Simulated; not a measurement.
# Angle-resolved view of monolayer HfBrN, part 3 of 3

Aim: the bands that angle-resolved photoemission would see on monolayer HfBrN, and the vacuum level.

DFT, PBEsol, plane-wave PAW, default files, scalar-relativistic (the session's first sound run).

So far, gap on the k-mesh (eV): step 2 (relaxation, PBEsol) 2.05; step 3 (layer-resolved bands, DOS and potential, PBEsol) 1.97; step 4 (with spin–orbit coupling, PBEsol spin-orbit) 1.93.

## Step 5: A slab without images along the normal

This step: DFT, PBEsol, plane-wave PAW, default files, scalar-relativistic.

Cutting the Coulomb interaction along the normal removes the images by another route.

input.yaml

```yaml
crystal:
  lattice:
    - [3.6045100888, -3.0e-10, 0.0]
    - [-1.8022550442, 3.1215973053, 0.0]
    - [0.0, 0.0, 21.5225651955]
  atoms:
    - { symbol: Br, position: [0.3333333333, 0.6666666667, 0.6498322097] }
    - { symbol: Hf, position: [0.0, 0.0, 0.5593379251] }
    - { symbol: "N", position: [0.6666666667, 0.3333333333, 0.5399510649] }
    - { symbol: "N", position: [0.0, 0.0, 0.4600489351] }
    - { symbol: Hf, position: [0.6666666667, 0.3333333333, 0.4406620749] }
    - { symbol: Br, position: [0.3333333333, 0.6666666667, 0.3501677903] }
  periodic: [true, true, false]
kpoints:
  mp_grid: { grid: [12, 12, 1] }
scf:
  occupations: { method: fermi_dirac, width: 0.02 }
  n_extra_bands: 8
hamiltonian:
  xc: pbesol
  pseudopotentials: { kind: paw }
output:
  forces: true
  write_potential: true
  volumetric_format: []
  dos:
    projected: true
    de: 0.05
    e_range: [-30, 12]
    method: { smearing: { sigma: 0.12, scheme: gaussian } }
```

Run with:

```bash
$ dft run input.yaml --threads 4 --pin off --max-ram 12288MiB --backend cpu --events-out ev --progress --plain --runs-dir out
```

Elapsed: 5 s, on 4 threads of AMD EPYC 9R14 (Zen 4), shared host; peak memory 1.1 GiB.

This step gave:

| Quantity | Value |
| --- | --- |
| free energy | -37436.3921 eV |
| Fermi energy | -5.227 eV |
| gap on the k-mesh | 1.966 eV |
| ionisation potential, upper face | 6.221 eV |
| upper vacuum level less the lowest empty level (Kohn–Sham affinity) | 4.255 eV |
| ionisation potential, lower face | 6.221 eV |

This run's widths, added to any smearing of the DOS itself: Gaussian 0.2 eV, Lorentzian 0.05 eV plus 0.03 an eV of depth. Table of intensity by binding energy, zero at the valence-band maximum; values in % of the maximum within 13 eV:

```
binding energy (eV)  21.2 eV  60 eV  1486.7 eV  8047.8 eV  9251.7 eV
                 -1    0.648  0.303     0.0467      0.141      0.164
                  0     11.6   5.91      0.215       1.28       1.51
                  1     63.9   24.3       1.25       8.24       9.68
                  2     77.7   22.8       1.75       11.8       13.9
                  3     76.9   28.2       1.75       12.6       15.0
                  4     81.1   34.4       1.75       12.8       15.3
                  5     22.6   12.3      0.585       4.26       5.21
                  6     1.80   1.12      0.233      0.564      0.650
                  7    0.581  0.632      0.320      0.488      0.536
                  8    0.321  0.781      0.556      0.717      0.767
                  9    0.208   1.49       1.26       1.45       1.52
                 10        -   5.69       5.34       5.63       5.72
                 11        -   95.3       95.4       95.3       95.3
                 12        -   7.51       4.62       6.09       6.54
                 13        -   22.1       2.64       11.3       13.9
                 14        -   10.6       2.46       39.5       52.6
                 15        -   2.97      0.775       10.1       13.5
                 16        -  0.702      0.263       1.62       2.10
```

Maxima picked by a test of local sharpness, so broad peaks and shoulders can be missing; peaks within 0.45 eV of a curve's cut are left out. Valence peaks, by row:

```
photon energy (eV)  binding energy (eV)  height (% of the maximum within 13 eV)  main shell  its share (%)
              21.2                4.805                                   27.29        N 2p          40.89
              21.2                3.805                                   98.46       Br 4p          47.37
              21.2                3.105                                   81.79       Br 4p          48.95
              21.2                1.655                                     100       Br 4p          66.54
              21.2               0.7053                                   61.81       Br 4p          47.55
                60                14.11                                   11.16       Br 4s          64.52
                60                12.81                                   25.03        N 2s          74.34
                60                10.96                                     100       Hf 4f          96.61
                60                4.805                                   14.56        N 2p          71.43
                60                3.805                                   41.14        N 2p          69.66
                60                3.205                                   33.26        N 2p          67.64
                60                1.605                                   29.12        N 2p          71.82
                60               0.6553                                   29.95        N 2p          86.84
              1487                10.96                                     100       Hf 4f          99.86
              8048                14.16                                   44.58       Br 4s          94.64
              8048                10.96                                     100       Hf 4f          98.65
              8048                4.805                                   5.115       Hf 5d          37.17
              8048                3.805                                   15.32       Br 4p           51.4
              8048                3.055                                   13.13       Br 4p          53.08
              8048                1.705                                   14.89       Br 4p          75.65
              9252                14.16                                   59.35       Br 4s          95.17
              9252                10.96                                     100       Hf 4f          98.29
              9252                4.805                                   6.259       Hf 5d          35.25
              9252                3.805                                   18.24       Br 4p           50.7
              9252                3.055                                    15.6       Br 4p          52.48
              9252                1.705                                   17.52       Br 4p          75.53
```

The planar mean, electrostatic potential oscillates, so the rows of the table below give means over windows of 1 Å about each position, cut where the curve ends. Its maxima inside the range that stand out by 2 % of the span (Å: eV): 8.4: -0.952, 10.7: 0.942, 13.1: -0.860. Its minima: 7.6: -9.39, 9.7: -14.2, 11.7: -14.3, 13.9: -9.48.

From the valence-band maximum. The planar mean, electrostatic potential by z; means over each step:

```
z (Å)  planar mean, electrostatic potential (eV)
    0                                       6.22
    1                                       6.22
    2                                       6.22
    3                                       6.22
    4                                       6.22
    5                                       6.20
    6                                       5.69
    7                                      -2.56
    8                                      -5.39
    9                                      -6.65
   10                                      -10.0
   11                                      -3.00
   12                                      -11.7
   13                                      -3.10
   14                                      -7.56
   15                                       3.27
   16                                       6.11
   17                                       6.22
   18                                       6.22
   19                                       6.22
   20                                       6.22
   21                                       6.22
   22                                       6.22
   23                                       6.22
   24                                       6.22
   25                                       6.22
   26                                       6.22
   27                                       6.22
   28                                       6.22
   29                                       6.22
   30                                       6.22
   31                                       6.22
   32                                       6.22
   33                                       6.22
   34                                       6.22
   35                                       6.22
   36                                       6.22
```

Spectra as before, but with a recipe of its own (widths, and in some runs the light), which changes peak heights and what is resolved: Gaussian 0.2 eV, Lorentzian 0.05 eV plus 0.03 times the binding energy, linear light, analyser at 30°, emission 0° from the normal, Fermi edge at 20 K; some photon energies differ too.

The two runs compared:

```
                                                                quantity  this run  base run  difference
                                   ionisation potential, upper face (eV)    6.2213    6.2211      2.0e-4
upper vacuum level less the lowest empty level (Kohn–Sham affinity) (eV)     4.255    4.2548      2.0e-4
                                                  gap on the k-mesh (eV)    1.9663    1.9663      3.4e-6
```

The ionisation potential, upper vacuum level less the lowest empty level (Kohn–Sham affinity) and gap on the k-mesh move by 0.00 eV at most against the base run, so this change doesn't matter for them.

## Step 6: Summary of results

| Item | Value |
| --- | --- |
| ionisation potential | 6.22 eV |
| electron affinity (Kohn–Sham) | 4.25 eV |
| Hf 5d centre of the filled part above −10 eV, from the plotted curve, layer 3 | -3.10 eV |

What this shows: The valence top of monolayer HfBrN lies 6.22 eV below the vacuum and the lowest empty level 4.25 eV without spin–orbit coupling (6.19 and 4.26 eV with it). The gap on the path is indirect, from a point between K and Γ to K; with spin–orbit coupling it is indirect, from a point between K and Γ to K, 1.93 eV. At 21.2 eV the valence spectrum has its highest listed peaks within 9.45 eV at 1.7 eV (Br 4p) and 3.8 eV (mixed, Br 4p leading). At 1486.7 eV the valence spectrum has its highest listed peak within 13 eV at 11.0 eV (Hf 4f). The shell named is the one with most of the intensity, cross sections included, not always the one with most states there. In the main run, from 1486.7 eV towards hard X-rays the Br 4s share grows by 20 points, as its cross section falls more slowly with photon energy than those of the shells it gains on. With spin-orbit coupling on, the ionisation potential moves from 6.22 to 6.19 eV. With Coulomb interaction cut along the normal, the ionisation potential stays within 0.02 eV. The structure comes from a computed Materials Project entry, not from a measurement. The in-plane lattice is the parent's, not this functional's own, and band edges are sensitive to such strain. Semilocal functionals put filled localised shells such as Hf 4f too near the top of the filled states. The affinity uses the Kohn–Sham gap, which is too small, so the true affinity is lower and the true ionisation potential usually higher.

[Logs are printed without paths, hosts, clocks, repeated set-up lines and the standing remarks that a program may print on its own settings, such as how far it seeks lower states.]

[Hosts, paths, dates, database ids (printed as entryN), source tags and the programs' standing remarks are cut or masked in the printed files.]

[Maps of the electrostatic potential energy from the program leave out the sawtooth potential of an applied field or a dipole correction, so their vacuum need not be flat; work functions include it.]
